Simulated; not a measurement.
# The valence band of EuO as photoemission sees it

Wanted: projected DOS of EuO, weighted into photoemission and X-ray emission spectra, at several levels of theory.

Calculated with an electronic-structure code; DFT, PBE, plane-wave PAW, default files, scalar-relativistic, in the first sound run; inputs show where later runs differ.

This is a report of a sequence of runs, with most program output left out.

**1. Starting point**

It takes space group Fm-3m (No. 225, cubic). Conventional cell: a = 5.144 Å, b = 5.144 Å, c = 5.144 Å, α = 90.00°, β = 90.00°, γ = 90.00°. Nearest to Eu lie 6 O at 2.57 Å. Nearest to O lie 6 Eu at 2.57 Å. Farther neighbours and most contacts between anions are not listed.

**2. The base run**

First the ground state, then the DOS by atom and shell, which the cross sections turn into spectra. The DOS is taken on a denser mesh than the density.

input.yaml

```yaml
crystal:
  lattice:
    - [0.0, 2.57195, 2.57195]
    - [2.57195, 0.0, 2.57195]
    - [2.57195, 2.57195, 0.0]
  atoms:
    - { symbol: Eu, position: [0.0, 0.0, 0.0], spin: 7.0 }
    - { symbol: O, position: [0.5, 0.5, 0.5] }
magnetization:
  spin_polarized: true
kpoints:
  mp_grid: { grid: [10, 10, 10] }
  band_path:
    path:
      - [[0.0, 0.0, 0.0], [0.5, 0.0, 0.5], [0.625, 0.25, 0.625]]
      - [[0.375, 0.375, 0.75], [0.0, 0.0, 0.0], [0.5, 0.5, 0.5], [0.5, 0.25, 0.75], [0.5, 0.0, 0.5]]
    npoints: 15
scf:
  occupations: { method: fermi_dirac, width: 0.02 }
  n_extra_bands: 8
hamiltonian:
  xc: pbe
  pseudopotentials: { kind: paw }
output:
  forces: true
  stress: true
  dos:
    projected: true
    de: 0.05
    e_range: [-36, 12]
    nscf_kmesh: { grid: [16, 16, 16] }
  fatbands: true
```

Command:

```console
$ dft run input.yaml --threads 2 --pin off --max-ram 4096MiB --backend cpu --events-out ev --progress --plain --runs-dir out
```

Elapsed: 15 s, on 2 threads of Arm Neoverse N1, shared host; peak memory 0.37 GiB.

This step gave:

```
free energy                                    : -9337.0084 eV
energy at zero smearing                        : -9337.0077 eV
smearing term TS                               : 0.001433 eV
Fermi energy                                   : 14.06 eV
magnetization                                  : 6.985 μB
absolute magnetization                         : 7.178 μB
site moments                                   : 6.623, -0.07997 μB
symmetry operations                            : 48
pressure                                       : -4.101 GPa
zero of energy                                 : Fermi level
share of occupied states in no projected shell : 0.0014 of the occupied states in the window
DOS at the Fermi level                         : 1.061 states/eV/cell
```

Electronic bands along the path, in eV, zero at the Fermi level; # counts the bands kept:

```
          point  up #8  up #9  up #10  up #11  down #4  down #5  down #6  down #7
              Γ  -0.24   0.06    0.06    0.06     0.69     2.77     2.77     2.77
0.53 of the way  -0.31  -0.04   -0.04    0.16     0.72     2.82     4.09     4.09
              X  -0.36  -0.29   -0.04   -0.04    -0.19     4.08     4.17     4.29
0.47 of the way  -0.36  -0.29   -0.08    0.06     0.15     4.02     4.15     4.26
              U  -0.34  -0.28   -0.18    0.74     1.24     3.67     4.09     4.22
      jump to K  -0.34  -0.28   -0.18    0.74     1.24     3.67     4.09     4.22
0.47 of the way  -0.25  -0.23   -0.20    1.76     2.13     3.33     3.56     4.08
              Γ  -0.24   0.06    0.06    0.06     0.69     2.77     2.77     2.77
0.47 of the way  -0.20  -0.15   -0.15    1.76     2.25     2.78     3.49     3.49
              L  -0.28  -0.27   -0.23    2.25     3.08     3.63     4.06     4.06
0.53 of the way  -0.27  -0.27   -0.26    2.13     2.69     2.89     4.12     4.12
              W  -0.29  -0.28   -0.27    1.89     2.34     2.34     4.22     4.22
0.53 of the way  -0.35  -0.29   -0.14    0.25     0.48     3.87     4.17     4.27
              X  -0.36  -0.29   -0.04   -0.04    -0.19     4.08     4.17     4.29
```

Of the projections kept (Eu s, Eu d, Eu f, O s, O p, not projected), the largest for each band there; the rest of the weight can lie on other orbitals:

```
point      up #8      up #9     up #10     up #11    down #4    down #5    down #6    down #7
    Γ  Eu f 1.00  Eu f 0.87  Eu f 0.87  Eu f 0.87  Eu s 0.74  Eu d 1.00  Eu d 1.00  Eu d 1.00
    X  Eu f 1.00  Eu f 1.00  Eu f 0.91  Eu f 0.91  Eu d 1.00  Eu f 0.95  Eu f 1.00  Eu f 0.99
    U  Eu f 1.00  Eu f 1.00  Eu f 0.96  Eu d 0.58  Eu d 0.83  Eu f 0.65  Eu f 0.96  Eu f 0.98
    K  Eu f 1.00  Eu f 1.00  Eu f 0.96  Eu d 0.58  Eu d 0.83  Eu f 0.65  Eu f 0.96  Eu f 0.98
    Γ  Eu f 1.00  Eu f 0.87  Eu f 0.87  Eu f 0.87  Eu s 0.74  Eu d 1.00  Eu d 1.00  Eu d 1.00
    L  Eu f 1.00  Eu f 0.99  Eu f 1.00  Eu d 0.56  Eu d 0.61  Eu f 0.84  Eu f 0.99  Eu f 0.99
```

The DOS has structure finer than the step of the table below, so its rows give means over 2 eV, whole bins alone (the curve runs from -23.0 to 3.48 eV). Peaks (eV: height): total -20.0: 6.10, -17.6: 5.64, -4.1: 5.49, -0.3: 17.6; Eu 4f -0.3: 17.4; O 2p -4.1: 4.55; Eu 5d -17.9: 0.174, -4.7: 0.818, -0.7: 0.423, 2.2: 1.05; Eu 6s -20.9: 0.0542, -19.7: 0.0724, -17.9: 0.0353, -5.1: 0.203.

* holds the states left over by the projection beside any projected weight of its own. The DOS by E, zero at the Fermi level; means over each step; 7 of 8 lines; values in states/eV/cell:

```
E (eV)   total    Eu 4f     O 2p    Eu 5d    Eu 6s   Eu 6p*     O 2s
   -22   0.279   4.2e-4  0.00151   0.0177  0.00780        0   0.0484
   -20    1.72  0.00204   0.0148   0.0778   0.0356        0    0.268
   -18    1.65  0.00316   0.0188   0.0601   0.0126        0    0.382
   -16   0.356  0.00110  0.00120  0.00665   7.7e-4        0    0.131
   -14       0        0        0        0        0        0        0
   -12       0        0        0        0        0        0        0
   -10       0        0        0        0        0        0        0
    -8       0        0        0        0        0        0        0
    -6   0.569  0.00748    0.385    0.113   0.0551  0.00690  0.00185
    -4    2.43   0.0562     1.97    0.304   0.0302   0.0611  0.00500
    -2  0.0189  0.00354   1.4e-4   0.0152   1.5e-6   4.5e-5        0
     0    3.74     3.41   0.0494    0.255   0.0138  0.00789  0.00599
     2    1.20    0.103    0.149    0.790   0.0992   0.0281   0.0326
```

Sums over each group's atoms; a table of it gives point samples, which can step over narrow peaks. DOS of the group against E, zero at the Fermi level; values in states/eV:

```
E (eV)  Eu1: Eu 4f  O2: O 2p  Eu1: Eu 5d  Eu1: Eu 6s  O2: O 2s  Eu1: Eu 5p
   -22           0         0           0           0         0           0
   -20     0.00560    0.0281       0.146      0.0528     0.557        4.64
   -18     0.00509    0.0482       0.150      0.0303     0.705        2.16
   -16           0         0           0           0         0           0
   -14           0         0           0           0         0           0
   -12           0         0           0           0         0           0
   -10           0         0           0           0         0           0
    -8           0         0           0           0         0           0
    -6      2.2e-4    0.0463      0.0260     0.00936    1.3e-4           0
    -4       0.172      4.18       0.383     0.00885   0.00460           0
    -2           0         0           0           0         0           0
     0        1.95    0.0824       0.115     0.00445   0.00322           0
     2       0.121     0.207       0.958      0.0982    0.0286           0
```

Simulated valence spectra by photon energy, shown to 13 eV, since a deeper line would dwarf them at some energies; the 100 % can be that line's tail at the edge; this run's widths, added to any smearing of the DOS itself: Gaussian 0.15 eV, Lorentzian 0.1 eV plus 0.03 an eV of depth. Table of intensity by binding energy, zero at the Fermi level; values in % of the maximum within 13 eV:

```
binding energy (eV)  21.2 eV  60 eV  400 eV  1486.7 eV  8047.8 eV
               -1.0    0.412  0.591   0.500      0.514      0.920
               -0.5    0.843   1.45    1.33       1.35       1.80
                0.0     9.54   18.2    17.3       17.4       18.5
                0.5     28.2   62.7    62.9       63.1       65.1
                1.0     5.58   3.95    3.45       3.77       6.56
                1.5     1.16   1.06   0.753      0.791       1.50
                2.0     1.10  0.790   0.362      0.385       1.03
                2.5     1.57  0.925   0.232      0.255      0.971
                3.0     2.97   1.57   0.197      0.222       1.09
                3.5     9.76   4.96   0.323      0.344       1.74
                4.0     87.5   44.0    2.21       2.20       9.20
                4.5     89.5   42.7    1.89       2.31       13.2
                5.0     49.9   23.4    1.05       1.44       11.7
                5.5     24.7   11.0   0.517      0.858       8.14
                6.0     5.73   2.56   0.141      0.246       2.58
                6.5     1.86  0.896  0.0667      0.114       1.44
                7.0     1.03  0.523  0.0477     0.0888       1.31
                7.5    0.677  0.359  0.0385     0.0795       1.33
                8.0    0.482  0.269  0.0331     0.0761       1.40
                8.5    0.362  0.215  0.0298     0.0759       1.51
                9.0    0.283  0.181  0.0277     0.0780       1.64
                9.5    0.227  0.158  0.0265     0.0820       1.81
               10.0    0.187  0.144  0.0260     0.0879       2.02
               10.5    0.156  0.135  0.0262     0.0958       2.27
               11.0    0.133  0.131  0.0270      0.106       2.58
               11.5        -  0.132  0.0285      0.120       2.96
               12.0        -  0.137  0.0309      0.137       3.45
               12.5        -  0.147  0.0344      0.160       4.07
```

Maxima picked by a test of local sharpness, so broad peaks and shoulders can be missing; peaks within 0.45 eV of a curve's cut are left out. Valence peaks, by row:

```
photon energy (eV)  binding energy (eV)  height (% of the maximum within 13 eV)  main shell  its share (%)
              21.2                 4.15                                     100        O 2p          89.05
              21.2                  0.3                                   41.25       Eu 4f          87.21
                60                20.05                                   8.745       Eu 5p           68.4
                60                17.75                                    10.5       Eu 5p           55.5
                60                 4.15                                   49.46        O 2p           96.1
                60                  0.3                                     100       Eu 4f          98.35
               400                  0.3                                     100       Eu 4f          99.91
              1487                 20.1                                   15.38       Eu 5p          90.21
              1487                17.75                                   16.08       Eu 5p          83.48
              1487                  0.3                                     100       Eu 4f          99.66
              8048                 20.1                                     439       Eu 5p          97.03
              8048                17.75                                   434.2       Eu 5p          94.91
              8048                 4.65                                   13.71       Eu 5d          66.22
              8048                  0.3                                     100       Eu 4f          96.86
```

Shapes are the site's partial DOS without matrix elements, which overweights lines from ligand s bands. Intensity, O K against emission energy less the core level's binding energy, zero at the Fermi level; read off at these points:

emission energy less the core level's binding energy (eV), intensity, O K (% of the unpolarised maximum) and a bar:
```
    -23.0        0.1 
    -22.0        0.1 
    -21.0        0.4 
    -20.0        0.6 
    -19.0        0.4 
    -18.0        0.8 
    -17.0        0.4 
    -16.0        0.1 
    -15.0        0.1 
    -14.0        0.1 
    -13.0        0.1 
    -12.0        0.2 
    -11.0        0.2 
    -10.0        0.3 
     -9.0        0.4 
     -8.0        0.7 
     -7.0        1.7 
     -6.0       10.7 ###
     -5.0       64.2 ###################
     -4.3       99.4 ##############################
     -4.0       83.6 #########################
     -3.0        7.0 ##
     -2.0        1.5 
     -1.0        1.0 
      0.0        2.1 #
      1.0        0.3
```

Broadened DOS, unweighted empty DOS against E, zero at the Fermi level; read off at these points:

```
E (eV)  broadened DOS, unweighted empty DOS (states/eV/cell)
 -0.93                                                1.9e-5
 -0.82                                                1.1e-4
 -0.72                                                5.3e-4
 -0.62                                               0.00215
 -0.53                                               0.00721
 -0.42                                                0.0201
 -0.33                                                0.0472
 -0.23                                                0.0935
 -0.12                                                 0.158
 -0.03                                                 0.234
  0.07                                                 0.307
  0.17                                                 0.368
  0.28                                                 0.416
  0.38                                                 0.454
  0.47                                                 0.487
  0.57                                                 0.520
  0.68                                                 0.554
  0.78                                                 0.591
  0.88                                                 0.631
  1.07                                                 0.728
  1.18                                                 0.789
  1.27                                                 0.860
  1.38                                                 0.938
  1.48                                                  1.02
  1.57                                                  1.10
  1.68                                                  1.17
  1.77                                                  1.24
  1.88                                                  1.30
  1.98                                                  1.35
  2.08                                                  1.37
  2.17                                                  1.36
  2.27                                                  1.32
  2.38                                                  1.29
  2.48                                                  1.28
  2.58                                                  1.31
  2.67                                                  1.36
  2.77                                                  1.43
  2.88                                                  1.50
```

Recipe: projected DOS times atomic cross section and asymmetry factor (linear light, 10° from the polarisation), occupied states only, Fermi edge at 300 K, a Lorentzian width of 0.1 eV growing by 0.03 eV per eV of binding energy, and a resolution of 0.15 eV. Curves are cut 10 eV under the photon energy, above any shell that the free atom's threshold puts out of reach, or at the lower edge of the window: 11.2 eV at 21.2 eV, 23.1 eV at 60 eV, 23.1 eV at 400 eV, 23.1 eV at 1486.7 eV and 23.1 eV at 8047.8 eV. A star in tables and legends marks shells that hold the states left over by the projection (0.1 % of the filled ones), a stand-in for orbitals that the files don't project on. Matrix elements of the solid and inelastic losses aren't modelled, nor non-dipole terms, which matter above 3 keV.

How the area divides among the shells (%):

```
shell  21.2 eV  60 eV  400 eV  1486.7 eV  8047.8 eV
Eu 5p      0.0   12.6     7.8       41.3       90.2
Eu 5d     14.9    1.9     0.6        2.8        1.5
Eu 4f     11.0   33.1    82.4       47.9        3.3
 O 2s      0.0    8.4     6.2        7.1        4.2
 O 2p     74.0   43.9     3.0        0.7        0.1
```

At this lattice the functional leaves a pressure of -4.1 GPa, which narrows the bands against the functional's own equilibrium. At the Fermi level the DOS is 1.06 states/eV a cell, and on the broadened curves Eu 4f holds 83 % of the total there.

[end of part 1 of 3]

[Logs are printed without paths, hosts, clocks, repeated set-up lines and the standing remarks that a program may print on its own settings, such as how far it seeks lower states.]

[Hosts, paths, dates, database ids (printed as entryN), source tags and the programs' standing remarks are cut or masked in the printed files.]

[Maps of the electrostatic potential energy from the program leave out the sawtooth potential of an applied field or a dipole correction, so their vacuum need not be flat; work functions include it.]

[Peak lists hold at most the 14 tallest peaks of each spectrum; further lines can be left out.]
